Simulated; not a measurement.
# V_Li in LiF (Fm-3m), charge +1

How does the lattice of LiF (Fm-3m) respond to V_Li at charge +1, and which states lie at the filling edge? The model is a cell of 54 host atoms with 1 Li taken out.

Calculated with an electronic-structure code; plane-wave PAW DFT, PBEsol and r2SCAN; relaxation and single points of a defect supercell at fixed charge in a uniform background.

## (1) The structure

The cell holds 53 atoms: 26 Li and 27 F. Cell: a = 8.499 Å, b = 8.499 Å, c = 8.499 Å, α = 60.0°, β = 60.0°, γ = 60.0°. It derives from LiF (space group Fm-3m). Nearest the centre at fractional (0.667, 0.667, 0.333): F28 at 2.00 Å, F32 at 2.00 Å, F44 at 2.00 Å, F34 at 2.00 Å, F46 at 2.00 Å, F50 at 2.00 Å, Li13 at 2.83 Å, Li9 at 2.83 Å. The cell carries charge +1.

Screening for the image-charge correction: ε∞ = 2.09, ε0 = 9.46, from a response run on this crystal (DFPT, PBEsol) at that run's own cell.

The cell's shortest repeat is 8.5 Å.

## (2) Relaxing the atoms, PBEsol

Random displacements of about 0.05 Å break the site symmetry at the start, so that the relaxation can reach a distorted minimum if there is one. Forces are taken at one point at (¼, ¼, ¼). The cell holds 1 electron fewer than the neutral one, with a uniform background that keeps it neutral on the whole.

A first try with fixed occupations did not converge (80 cycles in all, 21 s). This run has a Fermi–Dirac width of 0.01 eV.

The input, qp1.relax_smeared/input.yaml:

```yaml
crystal:
  lattice:
    - [0.0, 6.00988155, 6.00988155]
    - [6.00988155, 0.0, 6.00988155]
    - [6.00988155, 6.00988155, 0.0]
  atoms:
    - { symbol: Li, position: [0.0, 0.0, 0.0] }
    - { symbol: F, position: [0.16666667, 0.16666667, 0.16666667] }
    - { symbol: Li, position: [0.0, 0.0, 0.33333333] }
    - { symbol: F, position: [0.16666667, 0.16666667, 0.5] }
    - { symbol: Li, position: [0.0, 0.0, 0.66666667] }
    - { symbol: F, position: [0.16666667, 0.16666667, 0.83333333] }
    - { symbol: Li, position: [0.0, 0.33333333, 0.0] }
    - { symbol: F, position: [0.16666667, 0.5, 0.16666667] }
    - { symbol: Li, position: [0.0, 0.33333333, 0.33333333] }
    - { symbol: F, position: [0.16666667, 0.5, 0.5] }
    - { symbol: Li, position: [0.0, 0.33333333, 0.66666667] }
    - { symbol: F, position: [0.16666667, 0.5, 0.83333333] }
    - { symbol: Li, position: [0.0, 0.66666667, 0.0] }
    - { symbol: F, position: [0.16666667, 0.83333333, 0.16666667] }
    - { symbol: Li, position: [0.0, 0.66666667, 0.33333333] }
    - { symbol: F, position: [0.16666667, 0.83333333, 0.5] }
    - { symbol: Li, position: [0.0, 0.66666667, 0.66666667] }
    - { symbol: F, position: [0.16666667, 0.83333333, 0.83333333] }
    - { symbol: Li, position: [0.33333333, 0.0, 0.0] }
    - { symbol: F, position: [0.5, 0.16666667, 0.16666667] }
    - { symbol: Li, position: [0.33333333, 0.0, 0.33333333] }
    - { symbol: F, position: [0.5, 0.16666667, 0.5] }
    - { symbol: Li, position: [0.33333333, 0.0, 0.66666667] }
    - { symbol: F, position: [0.5, 0.16666667, 0.83333333] }
    - { symbol: Li, position: [0.33333333, 0.33333333, 0.0] }
    - { symbol: F, position: [0.5, 0.5, 0.16666667] }
    - { symbol: Li, position: [0.33333333, 0.33333333, 0.33333333] }
    - { symbol: F, position: [0.5, 0.5, 0.5] }
    - { symbol: Li, position: [0.33333333, 0.33333333, 0.66666667] }
    - { symbol: F, position: [0.5, 0.5, 0.83333333] }
    - { symbol: Li, position: [0.33333333, 0.66666667, 0.0] }
    - { symbol: F, position: [0.5, 0.83333333, 0.16666667] }
    - { symbol: Li, position: [0.33333333, 0.66666667, 0.33333333] }
    - { symbol: F, position: [0.5, 0.83333333, 0.5] }
    - { symbol: Li, position: [0.33333333, 0.66666667, 0.66666667] }
    - { symbol: F, position: [0.5, 0.83333333, 0.83333333] }
    - { symbol: Li, position: [0.66666667, 0.0, 0.0] }
    - { symbol: F, position: [0.83333333, 0.16666667, 0.16666667] }
    - { symbol: Li, position: [0.66666667, 0.0, 0.33333333] }
    - { symbol: F, position: [0.83333333, 0.16666667, 0.5] }
    - { symbol: Li, position: [0.66666667, 0.0, 0.66666667] }
    - { symbol: F, position: [0.83333333, 0.16666667, 0.83333333] }
    - { symbol: Li, position: [0.66666667, 0.33333333, 0.0] }
    - { symbol: F, position: [0.83333333, 0.5, 0.16666667] }
    - { symbol: Li, position: [0.66666667, 0.33333333, 0.33333333] }
    - { symbol: F, position: [0.83333333, 0.5, 0.5] }
    - { symbol: Li, position: [0.66666667, 0.33333333, 0.66666667] }
    - { symbol: F, position: [0.83333333, 0.5, 0.83333333] }
    - { symbol: Li, position: [0.66666667, 0.66666667, 0.0] }
    - { symbol: F, position: [0.83333333, 0.83333333, 0.16666667] }
    - { symbol: F, position: [0.83333333, 0.83333333, 0.5] }
    - { symbol: Li, position: [0.66666667, 0.66666667, 0.66666667] }
    - { symbol: F, position: [0.83333333, 0.83333333, 0.83333333] }
  host:
    repeats: [3, 3, 3]
    atoms:
      - { symbol: Li, position: [0.0, 0.0, 0.0] }
      - { symbol: F, position: [0.5, 0.5, 0.5] }
total_charge: 1
basis:
  ecutwfc: 420
  xc_grid: 2
hamiltonian:
  xc: pbesol
  pseudopotentials: { kind: paw, paw: { folder: soft_1 }, xc_functional: pbe }
kpoints:
  mp_grid: { grid: [1, 1, 1], shift: [0.25, 0.25, 0.25] }
scf:
  occupations: { method: fermi_dirac, width: 0.01 }
  max_iter: 80
output:
  forces: true
  charged_corrections:
    epsilon: 2.09
    static_epsilon: 9.46
    defect_position: [0.666667, 0.666667, 0.333333]
relax:
  f_tol: 0.02
  max_steps: 80
  random_displacement: { amplitude: 0.05, seed: 2251 }
checkpoint:
  write: "../qp1.relax_smeared.run"
  compress: false
  write_wavefunctions: true
  write_every: 100000
```

On the command line:

```sh
$ dft run input.yaml --threads 4 --pin off --max-ram 7536MiB --backend cpu --events-out ev --progress --plain --runs-dir out
```

Numbers of over 12 decimals in the logs are rounded to 6 here.

What it wrote:

```text
[... repeated set-up lines and file paths are left out, and long positions are rounded to six places ...]
Engine: dft, aarch64-unknown-linux-gnu
Pseudopotentials: kind: paw
Pseudopotential: Li, paw, valence charge 3, recommended cutoff 420 eV (normal), soft_1/Li.paw
Pseudopotential: F, paw, valence charge 7, recommended cutoff 420 eV (normal), soft_1/F.paw
Functional definition: PBEsol
  exchange = pbesol_x
  correlation = pbesol_c
Crystal: 53 atoms, lattice volume = 434.138 Å³
Basis set: ecut = 420 eV, 8441 PW (Γ), exchange–correlation on 120×120×120 points (8 copies of the dense FFT grid, shifted against one another)
Bands: 186, of which v1, the nominal top of the filled ones, is band 133 counted from 1 (132 counted from 0)
Symmetry: 1 space group operations
k-points: 1
Non-local potential: Li, projectors of the file, l = 0: 3, l = 1: 2, l = 2: 1
Non-local potential: F, projectors of the file, l = 0: 2, l = 1: 2, l = 2: 1
PAW form: soft (Blöchl's): semilocal exchange-correlation on the pseudo side does not see the compensation charge
PAW frozen core: F, regenerated for the run's functional, and the local potential with it (the file was generated under x = pbe(κ = 0.804, μ = 0.219515), c = pbe(β = 0.066725))
PAW one-centre angular grid: Li, 110 points (default); XC on 64 Gauss nodes
PAW one-centre angular grid: F, 110 points (default); XC on 64 Gauss nodes
Initial density: superposition of atomic densities (chi_scale 0.1, normalization cell, long waves kept (reshape's long-wave potential 0.22 eV rms))
Initial wavefunctions: pseudopotential atomic-orbital guess
Functional: x = pbesol(κ = 0.804, μ = 0.123457), c = pbesol(β = 0.046)
SCF iter   1: F=—  HF=-26966.853067 eV  |F-HF|=—  |Δ(HF+E_count)|=         —  Δρ=8.38e-2  dr2=2.58e1  ethr=3.10e-3  ⟨swp⟩=6.0  Hψ=827  notcnv=0  defer=20
preconditioner: auto → Resta (q_TF=auto, 2.514 Å⁻¹)  ε∞=2.8  [insulator: Δε(μ)=0.126 eV  Ē_g=19.351 eV  σ=0.010 eV  W_gap=1.00  n_scr=112 (ndim 8)  ℏωp=26.1 eV  f_vac=0.000  D(μ)=0.74/eV (n_scr^D=0)  ε∞_Penn≈2.8]
SCF iter   2: F=—  HF=-26967.392706 eV  |F-HF|=—  |Δ(HF+E_count)|=   5.40e-1  Δρ=6.90e-2  dr2=1.77e1  ethr=3.10e-3  ⟨swp⟩=2.0  Hψ=267  notcnv=0  defer=43
SCF iter   3: F=—  HF=-26967.694022 eV  |F-HF|=—  |Δ(HF+E_count)|=   3.01e-1  Δρ=4.68e-2  dr2=7.04e0  ethr=3.10e-3  ⟨swp⟩=2.0  Hψ=223  notcnv=0  defer=43
SCF iter   4: F=—  HF=-26967.982889 eV  |F-HF|=—  |Δ(HF+E_count)|=   2.89e-1  Δρ=6.51e-2  dr2=1.56e1  ethr=2.65e-3  ⟨swp⟩=2.0  Hψ=152  notcnv=0  defer=43
SCF iter   5: F=—  HF=-26967.898288 eV  |F-HF|=—  |Δ(HF+E_count)|=   8.46e-2  Δρ=3.70e-2  dr2=6.59e0  ethr=2.65e-3  ⟨swp⟩=2.0  Hψ=152  notcnv=0  defer=43
SCF iter   6: F=—  HF=-26967.693436 eV  |F-HF|=—  |Δ(HF+E_count)|=   2.05e-1  Δρ=2.64e-2  dr2=2.81e0  ethr=2.48e-3  ⟨swp⟩=1.0  Hψ=214  notcnv=0  defer=43
SCF iter   7: F=—  HF=-26967.581639 eV  |F-HF|=—  |Δ(HF+E_count)|=   1.12e-1  Δρ=3.55e-2  dr2=5.64e0  ethr=1.06e-3  ⟨swp⟩=1.0  Hψ=143  notcnv=0  defer=43
SCF iter   8: F=—  HF=-26967.500613 eV  |F-HF|=—  |Δ(HF+E_count)|=   8.10e-2  Δρ=3.64e-2  dr2=5.66e0  ethr=1.06e-3  ⟨swp⟩=1.0  Hψ=143  notcnv=0  defer=43
SCF iter   9: F=—  HF=-26967.444552 eV  |F-HF|=—  |Δ(HF+E_count)|=   5.61e-2  Δρ=2.70e-2  dr2=3.43e0  ethr=1.06e-3  ⟨swp⟩=1.0  Hψ=143  notcnv=0  defer=43
SCF iter  10: F=—  HF=-26967.410445 eV  |F-HF|=—  |Δ(HF+E_count)|=   3.41e-2  Δρ=1.94e-2  dr2=9.82e-1  ethr=1.06e-3  ⟨swp⟩=1.0  Hψ=143  notcnv=0  defer=43
SCF iter  11: F=—  HF=-26967.363844 eV  |F-HF|=—  |Δ(HF+E_count)|=   4.66e-2  Δρ=1.33e-2  dr2=6.11e-1  ethr=3.69e-4  ⟨swp⟩=1.0  Hψ=214  notcnv=0  defer=43
SCF iter  12: F=—  HF=-26967.353283 eV  |F-HF|=—  |Δ(HF+E_count)|=   1.06e-2  Δρ=1.70e-2  dr2=9.53e-1  ethr=2.30e-4  ⟨swp⟩=2.0  Hψ=144  notcnv=0  defer=43
SCF iter  13: F=—  HF=-26967.331894 eV  |F-HF|=—  |Δ(HF+E_count)|=   2.14e-2  Δρ=8.59e-3  dr2=3.53e-1  ethr=2.30e-4  ⟨swp⟩=1.0  Hψ=143  notcnv=0  defer=43
SCF iter  14: F=—  HF=-26967.325032 eV  |F-HF|=—  |Δ(HF+E_count)|=   6.86e-3  Δρ=8.18e-3  dr2=3.02e-1  ethr=1.33e-4  ⟨swp⟩=1.0  Hψ=143  notcnv=0  defer=43
SCF iter  15: F=—  HF=-26967.320639 eV  |F-HF|=—  |Δ(HF+E_count)|=   4.39e-3  Δρ=6.80e-3  dr2=2.08e-1  ethr=1.13e-4  ⟨swp⟩=1.0  Hψ=143  notcnv=0  defer=43
SCF iter  16: F=—  HF=-26967.315355 eV  |F-HF|=—  |Δ(HF+E_count)|=   5.28e-3  Δρ=4.86e-3  dr2=8.46e-2  ethr=7.84e-5  ⟨swp⟩=1.0  Hψ=143  notcnv=0  defer=43
SCF iter  17: F=—  HF=-26967.309221 eV  |F-HF|=—  |Δ(HF+E_count)|=   6.13e-3  Δρ=2.36e-3  dr2=1.41e-2  ethr=3.18e-5  ⟨swp⟩=2.0  Hψ=151  notcnv=0  defer=43
SCF iter  18: F=—  HF=-26967.308471 eV  |F-HF|=—  |Δ(HF+E_count)|=   7.50e-4  Δρ=1.55e-3  dr2=8.58e-3  ethr=5.32e-6  ⟨swp⟩=1.0  Hψ=143  notcnv=0  defer=43
SCF iter  19: F=—  HF=-26967.308617 eV  |F-HF|=—  |Δ(HF+E_count)|=   1.46e-4  Δρ=9.11e-4  dr2=3.42e-3  ethr=3.23e-6  ⟨swp⟩=1.0  Hψ=186  notcnv=0  defer=43
SCF iter  20: F=—  HF=-26967.308520 eV  |F-HF|=—  |Δ(HF+E_count)|=   9.72e-5  Δρ=4.64e-4  dr2=1.06e-3  ethr=1.29e-6  ⟨swp⟩=1.0  Hψ=143  notcnv=0  defer=43
SCF iter  21: F=—  HF=-26967.308507 eV  |F-HF|=—  |Δ(HF+E_count)|=   1.33e-5  Δρ=3.00e-4  dr2=3.61e-4  ethr=3.98e-7  ⟨swp⟩=1.0  Hψ=143  notcnv=0  defer=43
SCF iter  22: F=—  HF=-26967.308500 eV  |F-HF|=—  |Δ(HF+E_count)|=   6.99e-6  Δρ=2.71e-4  dr2=3.58e-4  ethr=1.36e-7  ⟨swp⟩=1.0  Hψ=143  notcnv=0  defer=43
SCF iter  23: F=—  HF=-26967.308491 eV  |F-HF|=—  |Δ(HF+E_count)|=   8.53e-6  Δρ=1.49e-4  dr2=1.00e-4  ethr=1.35e-7  ⟨swp⟩=1.0  Hψ=143  notcnv=0  defer=43
SCF iter  24: F=—  HF=-26967.308489 eV  |F-HF|=—  |Δ(HF+E_count)|=   2.62e-6  Δρ=1.11e-4  dr2=6.71e-5  ethr=3.77e-8  ⟨swp⟩=1.0  Hψ=143  notcnv=0  defer=43
SCF iter  25: F=—  HF=-26967.308487 eV  |F-HF|=—  |Δ(HF+E_count)|=   1.83e-6  Δρ=5.47e-5  dr2=1.43e-5  ethr=2.52e-8  ⟨swp⟩=1.0  Hψ=143  notcnv=0  defer=43
SCF iter  26: F=—  HF=-26967.308486 eV  |F-HF|=—  |Δ(HF+E_count)|=   5.88e-7  Δρ=4.53e-5  dr2=1.01e-5  ethr=3.76e-9  ⟨swp⟩=3.0  Hψ=365  notcnv=0
SCF iter  27: F=-26967.308484 eV  HF=-26967.308486 eV  |F-HF|=1.83e-6  |Δ(HF+E_count)|=   2.87e-7  Δρ=2.04e-5  dr2=1.97e-6  ethr=3.76e-9  ⟨swp⟩=2.0  Hψ=321  notcnv=0
SCF 1 converged in 27 iterations: F = -26967.308484 eV  dr2 = 1.97e-6
  greatest PAW one-centre occupation: 1.000 electrons in one spin orbital (limit 2), on the Li atom at site 26 (counted from 0), in its partial waves of l = 0
relax step   1: F+E_penalty+E_count = -26967.30848434 eV  Δ(F+E_penalty+E_count) = +0.000e0 eV  max|allowed force component| = 5.719e-1 eV/Å  Δτ_max = 0.0000 Å  (27 SCF iters, dr2 threshold 1.00e-5 eV, accepted)
[... the SCF cycles and remarks between the steps are left out from here to the last step ...]
relax step   2: F+E_penalty+E_count = -26967.61409869 eV  Δ(F+E_penalty+E_count) = -3.056e-1 eV  max|allowed force component| = 3.185e-1 eV/Å  Δτ_max = 0.0683 Å  (12 SCF iters, dr2 threshold 2.04e-5 eV, accepted)
relax step   3: F+E_penalty+E_count = -26967.81733117 eV  Δ(F+E_penalty+E_count) = -2.032e-1 eV  max|allowed force component| = 3.773e-2 eV/Å  Δτ_max = 0.0806 Å  (12 SCF iters, dr2 threshold 6.34e-6 eV, accepted)
relax step   4: F+E_penalty+E_count = -26967.81931576 eV  Δ(F+E_penalty+E_count) = -1.985e-3 eV  max|allowed force component| = 2.526e-2 eV/Å  Δτ_max = 0.0143 Å  (13 SCF iters, accepted)
SCF iter   1: F=—  HF=-26967.819567 eV  |F-HF|=—  |Δ(HF+E_count)|=         —  Δρ=2.24e-3  dr2=2.59e-2  ethr=3.34e-5  ⟨swp⟩=5.0  Hψ=382  notcnv=0  defer=37
SCF iter   2: F=—  HF=-26967.819488 eV  |F-HF|=—  |Δ(HF+E_count)|=   7.87e-5  Δρ=9.21e-4  dr2=1.51e-3  ethr=9.73e-6  ⟨swp⟩=1.0  Hψ=214  notcnv=0  defer=43
SCF iter   3: F=—  HF=-26967.819437 eV  |F-HF|=—  |Δ(HF+E_count)|=   5.11e-5  Δρ=5.82e-4  dr2=2.31e-3  ethr=5.67e-7  ⟨swp⟩=1.0  Hψ=143  notcnv=0  defer=43
SCF iter   4: F=—  HF=-26967.819356 eV  |F-HF|=—  |Δ(HF+E_count)|=   8.08e-5  Δρ=3.03e-4  dr2=5.10e-4  ethr=5.67e-7  ⟨swp⟩=1.0  Hψ=143  notcnv=0  defer=43
SCF iter   5: F=—  HF=-26967.819310 eV  |F-HF|=—  |Δ(HF+E_count)|=   4.62e-5  Δρ=2.12e-4  dr2=1.98e-4  ethr=1.92e-7  ⟨swp⟩=1.0  Hψ=143  notcnv=0  defer=43
SCF iter   6: F=—  HF=-26967.819285 eV  |F-HF|=—  |Δ(HF+E_count)|=   2.53e-5  Δρ=7.87e-5  dr2=3.82e-5  ethr=7.46e-8  ⟨swp⟩=1.0  Hψ=143  notcnv=0  defer=43
SCF iter   7: F=—  HF=-26967.819643 eV  |F-HF|=—  |Δ(HF+E_count)|=   3.58e-4  Δρ=4.80e-5  dr2=7.64e-6  ethr=1.44e-8  ⟨swp⟩=1.0  Hψ=143  notcnv=0  defer=43
SCF iter   8: F=—  HF=-26967.819643 eV  |F-HF|=—  |Δ(HF+E_count)|=   5.48e-9  Δρ=2.35e-5  dr2=2.00e-6  ethr=2.87e-9  ⟨swp⟩=1.0  Hψ=143  notcnv=0  defer=43
SCF iter   9: F=—  HF=-26967.819643 eV  |F-HF|=—  |Δ(HF+E_count)|=   8.71e-8  Δρ=1.25e-5  dr2=5.15e-7  ethr=7.54e-10  ⟨swp⟩=1.0  Hψ=143  notcnv=0  defer=43
SCF iter  10: F=—  HF=-26967.819643 eV  |F-HF|=—  |Δ(HF+E_count)|=   4.80e-8  Δρ=1.39e-5  dr2=4.42e-7  ethr=1.94e-10  ⟨swp⟩=1.0  Hψ=143  notcnv=0  defer=43
SCF iter  11: F=—  HF=-26967.819643 eV  |F-HF|=—  |Δ(HF+E_count)|=   1.29e-8  Δρ=5.11e-6  dr2=1.81e-7  ethr=1.66e-10  ⟨swp⟩=1.0  Hψ=143  notcnv=0  defer=43
SCF iter  12: F=-26967.819643 eV  HF=-26967.819643 eV  |F-HF|=9.73e-9  |Δ(HF+E_count)|=   1.28e-8  Δρ=2.00e-6  dr2=2.73e-8  ethr=3.76e-11  ⟨swp⟩=3.0  Hψ=403  notcnv=0
SCF 5 converged in 12 iterations: F = -26967.819643 eV  dr2 = 2.73e-8
relax step   5: F+E_penalty+E_count = -26967.81964342 eV  Δ(F+E_penalty+E_count) = -3.277e-4 eV  max|allowed force component| = 1.506e-2 eV/Å  Δτ_max = 0.0067 Å  (12 SCF iters, accepted)
NSCF: frozen V_eff on 1 k-points
the band table was solved once a step of the walk had ended and its energy, with any forces and stress, was formed, with the checks that follow a solve (833 applications of the Hamiltonian). They found nothing against the state; [...]
SCF converged after 12 iterations
Free energy (F): -26967.819643 eV
Harris-Foulkes:  -26967.819643 eV  (|F-HF|=9.73e-9)
Internal energy: -26967.790325 eV  (E = F + TS)
E sigma→0 (E₀):  -26967.804984 eV
Entropy (-TS):   -0.029318 eV (-0.553 meV/atom)
Fermi energy:    0.687195 eV
--- Per-component energies (eV) ---
  E_band       = -3131.883916
  E_kinetic    = 5781.717245
  E_local      = -17592.204201  (includes V_loc(G=0)·N_el)
  E_nonlocal   = 1858.986551
  E_hartree    = 6086.452302
  E_xc         = -2294.248013
  E_vxc        = -2963.241163  (∫ρ·V_xc dr)
  E_paw        = -5936.830830  (= ΣΔE_a)
  E_vpaw       = -2390.073450  (= ΣTr[D̂ρ^β])
  E_aug_tail   = 0.026119  (compensation charges beyond the density's cutoff)
  E_ewald      = -14872.835449
  E_core_change = 1.145952  (= ΣΔE_core)
  E_smearing   = -0.029318  (= −TS)
  E_closure    = 0.000000  (closes the sum)
  E_deformation_potential = 15.405512  (in the stress; not in F)
  Σ components = -26967.819643   (vs F -26967.819643, Δ=0.00e0)
--- Forces (eV/Å), atoms counted from 1 ---
  atom   1  Li     0.00205327     0.00192843    -0.01506388
  atom   2  F     -0.00281782    -0.00261602    -0.00015253
  [... 25 atoms left out ...]
  atom  28  F      0.00048073    -0.00027176    -0.00431320
  [... 3 atoms left out ...]
  atom  32  F      0.00021653    -0.00459540    -0.00030656
  [... 1 atom left out ...]
  atom  34  F      0.00557758     0.00147057     0.00090572
  atom  35  Li     0.00139186     0.00063910    -0.00188836
  [... 8 atoms left out ...]
  atom  44  F     -0.00437226    -0.00051331     0.00058664
  atom  45  Li    -0.00374004     0.00303846    -0.00368652
  atom  46  F      0.00178371     0.00611425     0.00044852
  atom  47  Li     0.00044518     0.00155483    -0.00212973
  [... 2 atoms left out ...]
  atom  50  F      0.00109587     0.00029110     0.00541730
  [... 1 atom left out ...]
  atom  52  Li     0.00350433     0.00322278    -0.00410589
  [... 1 atom left out ...]
  max |Σ_I F_I| component: 3.89e-5 eV/Å
--- Charged-cell corrections in eV (Makov–Payne, q = +1.000 e, ε = 9.460) ---
  F (periodic)     = -26967.819643  (uncorrected; the corrections below are reported, never added to it)
  E_corr1          = +0.290309  (monopole, q²α_M/2εL)
  F Makov-Payne    = -26967.529334  (F + E_corr1; no measured alignment; for a localised charge, not one spread in a band: unchecked)
  no potential alignment in this run, which stands beside a crystal: run the host's input off dft write-host-input, and read the two finished runs by dft place-levels (neither reads a slab, a wire or a sheet, whose cell leaves a vacuum)
--- Band table (eV) ---
  k-point 0: bands = ["-39.3361", "-39.3249", "-39.3074", "-39.3072", [... 178 left out ...] "17.9957", "18.3456", "18.3457", "18.5005"]
--- Relaxed structure (5 steps of the walk, 5 accepted, 0 SCFs on fresh bases) ---
  F+E_penalty+E_count = -26967.81964342 eV   max|allowed force component| = 1.506e-2 eV/Å
  atoms:
    - { symbol: Li, position: [0.003804, 0.002207, -0.003329] }
    - { symbol: F, position: [0.168276, 0.166653, 0.164295] }
    [... 25 atoms left out ...]
    - { symbol: F, position: [0.492855, 0.491204, 0.506887] }
    [... 3 atoms left out ...]
    - { symbol: F, position: [0.492874, 0.842197, 0.155910] }
    [... 1 atom left out ...]
    - { symbol: F, position: [0.492564, 0.841928, 0.506594] }
    - { symbol: Li, position: [0.342335, 0.666590, 0.657106] }
    [... 8 atoms left out ...]
    - { symbol: F, position: [0.843822, 0.491234, 0.155922] }
    - { symbol: Li, position: [0.668269, 0.339167, 0.331333] }
    - { symbol: F, position: [0.843544, 0.490955, 0.506572] }
    - { symbol: Li, position: [0.668229, 0.340707, 0.657118] }
    [... 2 atoms left out ...]
    - { symbol: F, position: [0.843567, 0.841939, 0.155623] }
    [... 1 atom left out ...]
    - { symbol: Li, position: [0.668155, 0.666520, 0.658661] }
    [... 1 atom left out ...]
```

Wall time 31 s (4 threads of Arm Neoverse V1, shared host); peak memory 0.78 GiB; 1.8 min of CPU time.

Relaxation path:

```csv
step,energy less that of the first step (eV),largest force component (eV/Å)
1,0.0000,0.5719
2,-0.3056,0.3185
3,-0.5088,0.0377
4,-0.5108,0.0253
5,-0.5112,0.0151
```

The atoms that moved most (Å, from the sites as typed, ahead of the random displacement, the mean shift of all atoms taken out):

```csv
atom,dx,dy,dz,length
F28,0.001,0.002,-0.105,0.105
F50,-0.002,-0.002,0.104,0.104
F44,-0.104,0.002,0.002,0.104
F32,0.002,-0.104,0.002,0.104
F34,0.104,-0.002,-0.002,0.104
F46,-0.002,0.104,-0.002,0.104
Li37,0.000,0.045,-0.045,0.064
Li35,-0.045,0.000,0.045,0.064
```

The largest force component ends at 0.0151 eV/Å, within the tolerance of 0.02 eV/Å. The energy fell by 0.51 eV, counted from the randomly displaced start.

The atoms nearest to the centre after the run:

```csv
atom,distance (Å)
F34,2.095
F28,2.099
F46,2.104
F32,2.111
F50,2.117
F44,2.121
Li35,2.754
Li47,2.761
Li21,2.763
Li52,2.771
Li9,2.777
Li37,2.778
Li33,2.779
Li39,2.779
Li13,2.785
Li45,2.785
```

[end of part 1 of 2]

[Logs are printed without paths, hosts, clocks, repeated set-up lines and the standing remarks that a program may print on its own settings, such as how far it seeks lower states.]

[Hosts, paths, dates, database ids (printed as entryN), source tags and the programs' standing remarks are cut or masked in the printed files.]

[A defect's name tells the site on which it was built; relaxed atoms can leave that site.]

[For some hosts the program warned that the k-mesh of the response run may be too coarse for force constants and the static dielectric constant; such warnings are not shown here.]
